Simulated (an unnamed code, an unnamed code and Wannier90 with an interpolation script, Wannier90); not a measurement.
**Settings in Wannier-interpolated G0W0: CaTiO3 (I4/mcm)**

How do the Wannier model and the GW settings move the interpolated bands of CaTiO3 (I4/mcm)?

Method: maximally localised Wannier functions from the overlaps of LDA states (plane waves, PAW), in Wannier90 4.0.3.

## Step 1: The starting structure

The structure is tetragonal, space group I4/mcm (No. 140). The conventional cell has a = 5.498 Å, b = 5.498 Å, c = 7.783 Å, α = 90.00°, β = 90.00°, γ = 90.00°. Nearest to Ca lie 12 O at 2.63 to 2.87 Å. Nearest to Ti lie 6 O at 1.95 Å. O has 2 Ti at 1.95 Å and 4 Ca at 2.75 Å nearest. Nearest to O lie 2 Ti at 1.95 Å and 4 Ca at 2.63 to 2.87 Å. Farther neighbours and most contacts between anions are not listed.

The cell and positions come from the Crystallography Open Database and are kept as given unless a step says otherwise.

## Step 2: Wannier model on 8×8×8, by Wannier90

w.win

```
num_iter = 1200
conv_tol = 1.0e-8
conv_window = 5
dis_num_iter = 4000
dis_conv_tol = 1.0e-8
dis_mix_ratio = 0.7
write_hr = true
use_ws_distance = false
num_print_cycles = 50
! dft wannier90 interface
! projections by site (counted from 0) and shell: 4 2P, 5 2P, 6 2P, 7 2P, 8 2P, 9 2P, 2 3D, 3 3D
! states of the run's bands (counted from 1): 1-61
num_bands = 61
num_wann  = 28
dis_win_min = 3.62
dis_win_max = 16.34
dis_froz_min = 3.62
dis_froz_max = 13.34
guiding_centres = true
ws_search_size = 2 2 3

begin unit_cell_cart
Ang
                  -2.7492                   2.7492                   3.8914
                   2.7492                  -2.7492                   3.8914
                   2.7492                   2.7492                  -3.8914
end unit_cell_cart

begin atoms_frac
Ca                      0.75                     0.25                      0.5
Ca                      0.25                     0.75                      0.5
Ti                       0.0                      0.0                      0.0
Ti                       0.5                      0.5                      0.0
O                       0.25                     0.25                      0.0
O                       0.75                     0.75                      0.0
O                     0.7284                   0.2284                   0.9568
O                     0.2284                   0.2716                      0.5
O                     0.2716                   0.7716                   0.0432
O                     0.7716                   0.7284                      0.5
end atoms_frac

mp_grid = 8 8 8

[... the mesh's points ...]
```

Started as:

```console
$ OMP_NUM_THREADS=1 mpirun -n 8 wannier90.x w > wannier90.x.log
```

The program printed:

```text
TEM
                                    ------

                              Lattice Vectors (Ang)
                    a_1    -2.749200   2.749200   3.891400
                    a_2     2.749200  -2.749200   3.891400
                    a_3     2.749200   2.749200  -3.891400

                   Unit Cell Volume:     117.64637  (Ang^3)

                        Reciprocal-Space Vectors (Ang^-1)
                    b_1     0.000000   1.142730   0.807317
                    b_2     1.142730   0.000000   0.807317
                    b_3     1.142730   1.142730   0.000000

 *----------------------------------------------------------------------------*
 |   Site       Fractional Coordinate          Cartesian Coordinate (Ang)     |
 +----------------------------------------------------------------------------+
 | ca   1   0.75000   0.25000   0.50000   |    0.00000   2.74920   1.94570    |
 | ca   2   0.25000   0.75000   0.50000   |    2.74920   0.00000   1.94570    |
 | ti   1   0.00000   0.00000   0.00000   |    0.00000   0.00000   0.00000    |
 | ti   2   0.50000   0.50000   0.00000   |    0.00000   0.00000   3.89140    |
 | o    1   0.25000   0.25000   0.00000   |    0.00000   0.00000   1.94570    |
 | o    2   0.75000   0.75000   0.00000   |    0.00000   0.00000   5.83710    |
 | o    3   0.72840   0.22840   0.95680   |    1.25583   4.00503   0.00000    |
 | o    4   0.22840   0.27160   0.50000   |    1.49337   1.25583   0.00000    |
 | o    5   0.27160   0.77160   0.04320   |    1.49337  -1.25583   3.89140    |
 | o    6   0.77160   0.72840   0.50000   |    1.25583   1.49337   3.89140    |
 *----------------------------------------------------------------------------*
                                ------------
                                K-POINT GRID
                                ------------

             Grid size =  8 x  8 x  8      Total points =  512

 *---------------------------------- MAIN ------------------------------------*
 |  Number of Wannier Functions               :                28             |
 |  Number of Objective Wannier Functions     :                28             |
 |  Number of input Bloch states              :                61             |
 |  Output verbosity (1=low, 5=high)          :                 1             |
 |  Timing Level (1=low, 5=high)              :                 1             |
 |  Optimisation (0=memory, 3=speed)          :                 3             |
 |  Length Unit                               :               Ang             |
 |  Post-processing setup (write *.nnkp)      :                 F             |
 |  Using Gamma-only branch of algorithms     :                 F             |
 *----------------------------------------------------------------------------*
 *------------------------------- WANNIERISE ---------------------------------*
[...]
Sum of centres and spreads ( 16.024181, 16.536464, 66.850616 )    81.34320588

   1050    -0.528E-02     3.5810625468       81.3432058807     295.56  <-- CONV
        O_D=      4.0335060 O_OD=     41.7752318 O_TOT=     81.3432059 <-- SPRD
 Delta: O_D= -0.1184172E-02 O_OD= -0.4094414E-02 O_TOT= -0.5278586E-02 <-- DLTA
 ------------------------------------------------------------------------------
 Cycle:   1100
[...]
Sum of centres and spreads ( 16.028351, 16.540703, 66.848249 )    81.10751688

   1100    -0.287E-02     2.5766331252       81.1075168848     299.10  <-- CONV
        O_D=      4.0304226 O_OD=     41.5426261 O_TOT=     81.1075169 <-- SPRD
 Delta: O_D=  0.1196036E-02 O_OD= -0.4066139E-02 O_TOT= -0.2870102E-02 <-- DLTA
 ------------------------------------------------------------------------------
 Cycle:   1150
[...]
Sum of centres and spreads ( 16.031089, 16.513257, 66.853111 )    81.01266273

   1150    -0.936E-01    15.0674599163       81.0126627287     302.63  <-- CONV
        O_D=      4.1610760 O_OD=     41.3171186 O_TOT=     81.0126627 <-- SPRD
 Delta: O_D= -0.9101672E-01 O_OD= -0.2600511E-02 O_TOT= -0.9361723E-01 <-- DLTA
 ------------------------------------------------------------------------------
 Cycle:   1200
[...]
Sum of centres and spreads ( 16.033112, 16.536515, 66.841834 )    80.58198013

   1200    -0.976E-02     3.1515901146       80.5819801348     306.13  <-- CONV
        O_D=      4.0315157 O_OD=     41.0159963 O_TOT=     80.5819801 <-- SPRD
 Delta: O_D=  0.3729661E-02 O_OD= -0.1349017E-01 O_TOT= -0.9760508E-02 <-- DLTA
 ------------------------------------------------------------------------------
 Final State
[...]
WF centre and spread   27  (  0.000064,  0.000048,  3.892554 )     1.14811007
  WF centre and spread   28  (  0.004574, -0.025521,  4.055917 )    12.59486762
  Sum of centres and spreads ( 16.033112, 16.536515, 66.841834 )    80.58198013

         Spreads (Ang^2)       Omega I      =    35.534468128
        ================       Omega D      =     4.031515680
                               Omega OD     =    41.015996327
    Final Spread (Ang^2)       Omega Total  =    80.581980135
 ------------------------------------------------------------------------------

 Writing checkpoint file w.chk... done

 *---------------------------------------------------------------------------*
 |                               PLOTTING                                    |
 *---------------------------------------------------------------------------*

 *===========================================================================*
 |                             TIMING INFORMATION                            |
 *===========================================================================*
 |    Tag                                                Ncalls      Time (s)|
 |---------------------------------------------------------------------------|
 |kmesh: get                                        :         1         0.117|
 |overlap: read                                     :         1        10.426|
 |dis: main                                         :         1       221.550|
 |wann: main                                        :         1        84.870|
 |plot: main                                        :         1         0.617|
 *---------------------------------------------------------------------------*
 All done: wannier90 exiting
```

The job ended after 5.4 min (8 MPI ranks of Arm Neoverse V2, shared host).

The loop ended before it converged.

## Step 3: Wannier model on 8×8×8, by Wannier90

Changes to w.win since step 2:

```diff
@@ -11,7 +11,7 @@
 ! projections by site (counted from 0) and shell: 4 2P, 5 2P, 6 2P, 7 2P, 8 2P, 9 2P, 2 3D, 3 3D
-! states of the run's bands (counted from 1): 1-61
-num_bands = 61
+! states of the run's bands (counted from 1): 1-62
+num_bands = 62
 num_wann  = 28
 dis_win_min = 3.62
-dis_win_max = 16.34
+dis_win_max = 17.49
 dis_froz_min = 3.62
```

The program printed:

```text
[banner, memory and clock lines left out]
TEM
                                    ------

                              Lattice Vectors (Ang)
                    a_1    -2.749200   2.749200   3.891400
                    a_2     2.749200  -2.749200   3.891400
                    a_3     2.749200   2.749200  -3.891400

                   Unit Cell Volume:     117.64637  (Ang^3)

                        Reciprocal-Space Vectors (Ang^-1)
                    b_1     0.000000   1.142730   0.807317
                    b_2     1.142730   0.000000   0.807317
                    b_3     1.142730   1.142730   0.000000

 *----------------------------------------------------------------------------*
 |   Site       Fractional Coordinate          Cartesian Coordinate (Ang)     |
 +----------------------------------------------------------------------------+
 | ca   1   0.75000   0.25000   0.50000   |    0.00000   2.74920   1.94570    |
 | ca   2   0.25000   0.75000   0.50000   |    2.74920   0.00000   1.94570    |
 | ti   1   0.00000   0.00000   0.00000   |    0.00000   0.00000   0.00000    |
 | ti   2   0.50000   0.50000   0.00000   |    0.00000   0.00000   3.89140    |
 | o    1   0.25000   0.25000   0.00000   |    0.00000   0.00000   1.94570    |
 | o    2   0.75000   0.75000   0.00000   |    0.00000   0.00000   5.83710    |
 | o    3   0.72840   0.22840   0.95680   |    1.25583   4.00503   0.00000    |
 | o    4   0.22840   0.27160   0.50000   |    1.49337   1.25583   0.00000    |
 | o    5   0.27160   0.77160   0.04320   |    1.49337  -1.25583   3.89140    |
 | o    6   0.77160   0.72840   0.50000   |    1.25583   1.49337   3.89140    |
 *----------------------------------------------------------------------------*
                                ------------
[...]
Delta: O_D=  0.1792626E-09 O_OD= -0.6202021E-07 O_TOT= -0.6184094E-07 <-- DLTA
 Cycle:   1200
[...]
Sum of centres and spreads ( 16.495200, 16.495200, 66.153800 )    26.08356060

   1200    -0.119E-06     0.0002891703       26.0835606009      97.18  <-- CONV
        O_D=      0.0001066 O_OD=      0.5408454 O_TOT=     26.0835606 <-- SPRD
 Delta: O_D=  0.1597892E-08 O_OD= -0.1206659E-06 O_TOT= -0.1190680E-06 <-- DLTA
 Final State
[...]
WF centre and spread   27  (  0.000000, -0.000000,  3.891400 )     1.02860931
  WF centre and spread   28  ( -0.000000,  0.000000,  3.891400 )     0.99222700
  Sum of centres and spreads ( 16.495200, 16.495200, 66.153800 )    26.08356060

         Spreads (Ang^2)       Omega I      =    25.542608547
        ================       Omega D      =     0.000106648
                               Omega OD     =     0.540845406
    Final Spread (Ang^2)       Omega Total  =    26.083560601

 Writing checkpoint file w.chk... done

 *---------------------------------------------------------------------------*
 |                               PLOTTING                                    |
 *---------------------------------------------------------------------------*

 *===========================================================================*
 |                             TIMING INFORMATION                            |
 *===========================================================================*
 |    Tag                                                Ncalls      Time (s)|
 |---------------------------------------------------------------------------|
 |kmesh: get                                        :         1         0.118|
 |overlap: read                                     :         1        10.807|
 |dis: main                                         :         1        11.045|
 |wann: main                                        :         1        86.499|
 |plot: main                                        :         1         0.615|
 *---------------------------------------------------------------------------*
 All done: wannier90 exiting
```

Run time: 1.9 min. Hardware: 8 MPI ranks.

Frozen up to 4.76 eV; above it the model need not follow the bands. The electronic bands at the labelled points (eV, zero at the valence-band top; v1 is the highest filled band, c1 the lowest empty one):

```csv
point,v4,v3,v2,v1,c1,c2,c3,c4
Γ,-0.41,-0.13,0.00,0.00,1.86,1.86,1.86,4.11
halfway,-0.67,-0.62,-0.61,-0.02,1.93,2.90,2.92,3.96
X,-1.69,-0.71,-0.69,-0.06,2.01,3.73,3.74,3.75
halfway,-1.35,-1.07,-0.91,-0.19,2.33,3.58,3.74,3.74
P,-1.30,-1.30,-0.64,-0.64,2.99,2.99,3.74,3.74
halfway,-1.14,-1.14,-0.63,-0.63,3.08,3.08,3.58,3.58
N,-0.86,-0.86,-0.59,-0.59,3.29,3.29,3.36,3.36
halfway,-0.80,-0.38,-0.38,-0.20,2.37,2.47,2.48,4.06
Γ,-0.41,-0.13,0.00,0.00,1.86,1.86,1.86,4.11
halfway,-0.66,-0.57,-0.57,-0.12,1.95,2.91,2.91,4.04
M,-1.70,-0.66,-0.66,-0.12,2.04,3.70,3.70,3.89
halfway,-1.62,-0.89,-0.76,-0.17,2.20,3.65,3.66,3.87
S,-1.44,-1.20,-0.93,-0.31,2.58,3.48,3.54,3.83
jump to S0,-1.44,-1.20,-0.93,-0.31,2.58,3.48,3.54,3.83
halfway,-0.85,-0.60,-0.52,-0.25,2.49,2.63,2.85,3.82
Γ,-0.41,-0.13,0.00,0.00,1.86,1.86,1.86,4.11
jump to X,-1.69,-0.71,-0.69,-0.06,2.01,3.73,3.74,3.75
halfway,-1.33,-1.04,-0.92,-0.19,2.32,3.55,3.74,3.74
R,-1.30,-1.27,-0.64,-0.63,2.96,3.00,3.71,3.82
jump to G,-1.30,-1.27,-0.64,-0.63,2.96,3.00,3.71,3.82
halfway,-1.35,-1.02,-0.88,-0.23,2.35,3.52,3.69,3.84
M,-1.70,-0.66,-0.66,-0.12,2.04,3.70,3.70,3.89
```

The same for Kohn-Sham, solved directly:

```csv
point,v4,v3,v2,v1,c1,c2,c3,c4
Γ,-0.41,-0.13,0.00,0.00,1.86,1.86,1.86,4.11
X,-1.69,-0.71,-0.69,-0.06,2.01,3.73,3.74,3.75
P,-1.30,-1.30,-0.64,-0.64,2.99,2.99,3.74,3.74
N,-0.86,-0.86,-0.59,-0.59,3.29,3.29,3.36,3.36
Γ,-0.41,-0.13,0.00,0.00,1.86,1.86,1.86,4.11
M,-1.70,-0.66,-0.66,-0.12,2.04,3.70,3.70,3.89
S,-1.44,-1.20,-0.93,-0.31,2.58,3.48,3.54,3.83
S0,-1.44,-1.20,-0.93,-0.31,2.58,3.48,3.54,3.83
Γ,-0.41,-0.13,0.00,0.00,1.86,1.86,1.86,4.11
X,-1.69,-0.71,-0.69,-0.06,2.01,3.73,3.74,3.75
R,-1.30,-1.27,-0.64,-0.63,2.96,3.00,3.71,3.82
G,-1.30,-1.27,-0.64,-0.63,2.96,3.00,3.71,3.82
M,-1.70,-0.66,-0.66,-0.12,2.04,3.70,3.70,3.89
```

The loop ended before it converged.

## Step 4: Wannier model on 8×8×8, by Wannier90

Changes to w.win since step 3:

```diff
@@ -10,9 +10,9 @@
 ! dft wannier90 interface
-! projections by site (counted from 0) and shell: 4 2P, 5 2P, 6 2P, 7 2P, 8 2P, 9 2P, 2 3D, 3 3D
-! states of the run's bands (counted from 1): 1-62
-num_bands = 62
-num_wann  = 28
-dis_win_min = 3.62
-dis_win_max = 17.49
-dis_froz_min = 3.62
+! projections by site (counted from 0) and shell: 4 2S, 5 2S, 6 2S, 7 2S, 8 2S, 9 2S, 4 2P, 5 2P, 6 2P, 7 2P, 8 2P, 9 2P, 2 3D, 3 3D
+! states of the run's bands (counted from 1): 1-61
+num_bands = 61
+num_wann  = 34
+dis_win_min = -8.76
+dis_win_max = 16.34
+dis_froz_min = -8.76
 dis_froz_max = 13.34
```

The program printed:

```text
[banner, memory and clock lines left out]
TEM
                                    ------

                              Lattice Vectors (Ang)
                    a_1    -2.749200   2.749200   3.891400
                    a_2     2.749200  -2.749200   3.891400
                    a_3     2.749200   2.749200  -3.891400

                   Unit Cell Volume:     117.64637  (Ang^3)

                        Reciprocal-Space Vectors (Ang^-1)
                    b_1     0.000000   1.142730   0.807317
                    b_2     1.142730   0.000000   0.807317
                    b_3     1.142730   1.142730   0.000000

 *----------------------------------------------------------------------------*
 |   Site       Fractional Coordinate          Cartesian Coordinate (Ang)     |
 +----------------------------------------------------------------------------+
 | ca   1   0.75000   0.25000   0.50000   |    0.00000   2.74920   1.94570    |
 | ca   2   0.25000   0.75000   0.50000   |    2.74920   0.00000   1.94570    |
 | ti   1   0.00000   0.00000   0.00000   |    0.00000   0.00000   0.00000    |
 | ti   2   0.50000   0.50000   0.00000   |    0.00000   0.00000   3.89140    |
 | o    1   0.25000   0.25000   0.00000   |    0.00000   0.00000   1.94570    |
 | o    2   0.75000   0.75000   0.00000   |    0.00000   0.00000   5.83710    |
 | o    3   0.72840   0.22840   0.95680   |    1.25583   4.00503   0.00000    |
 | o    4   0.22840   0.27160   0.50000   |    1.49337   1.25583   0.00000    |
 | o    5   0.27160   0.77160   0.04320   |    1.49337  -1.25583   3.89140    |
 | o    6   0.77160   0.72840   0.50000   |    1.25583   1.49337   3.89140    |
 *----------------------------------------------------------------------------*
                                ------------
[...]
Delta: O_D= -0.2349730E-05 O_OD= -0.1529038E-03 O_TOT= -0.1552535E-03 <-- DLTA
 Cycle:   1200
[...]
Sum of centres and spreads ( 21.993822, 21.993260, 81.700376 )    37.32428729

   1200    -0.184E-03     0.0168987354       37.3242872865     503.76  <-- CONV
        O_D=      0.0011975 O_OD=      3.5599100 O_TOT=     37.3242873 <-- SPRD
 Delta: O_D= -0.9687545E-04 O_OD= -0.8684920E-04 O_TOT= -0.1837247E-03 <-- DLTA
 Final State
[...]
WF centre and spread   33  ( -0.000144,  0.000351,  3.891889 )     1.05284838
  WF centre and spread   34  (  0.000026, -0.000053,  3.891077 )     3.35968335
  Sum of centres and spreads ( 21.993822, 21.993260, 81.700376 )    37.32428729

         Spreads (Ang^2)       Omega I      =    33.763179766
        ================       Omega D      =     0.001197505
                               Omega OD     =     3.559910015
    Final Spread (Ang^2)       Omega Total  =    37.324287287

 Writing checkpoint file w.chk... done

 *---------------------------------------------------------------------------*
 |                               PLOTTING                                    |
 *---------------------------------------------------------------------------*

 *===========================================================================*
 |                             TIMING INFORMATION                            |
 *===========================================================================*
 |    Tag                                                Ncalls      Time (s)|
 |---------------------------------------------------------------------------|
 |kmesh: get                                        :         1         0.117|
 |overlap: read                                     :         1        10.598|
 |dis: main                                         :         1       370.750|
 |wann: main                                        :         1       133.834|
 |plot: main                                        :         1         0.909|
 *---------------------------------------------------------------------------*
 All done: wannier90 exiting
```

The job ended after 8.7 min (8 MPI ranks).

Frozen up to 4.76 eV; above it the model need not follow the bands. The electronic bands at the labelled points (eV, zero at the valence-band top; v1 is the highest filled band, c1 the lowest empty one):

(Unchanged from step 3.)

The same for Kohn-Sham, solved directly:

(Unchanged from step 3.)

The loop ended before it converged.

[end of part 1 of 4]

[Paths, hosts, dates, memory and timing lines, banners, echoed tables and standing remarks are left out of the program output.]

[Logs are printed without paths, hosts, clocks, repeated set-up lines and the standing remarks that a program may print on its own settings, such as how far it seeks lower states.]

[Runs of the session that timed out or met a known fault of the program may be left out.]

[Hosts, paths, dates, database ids (printed as entryN), source tags and the programs' standing remarks are cut or masked in the printed files.]
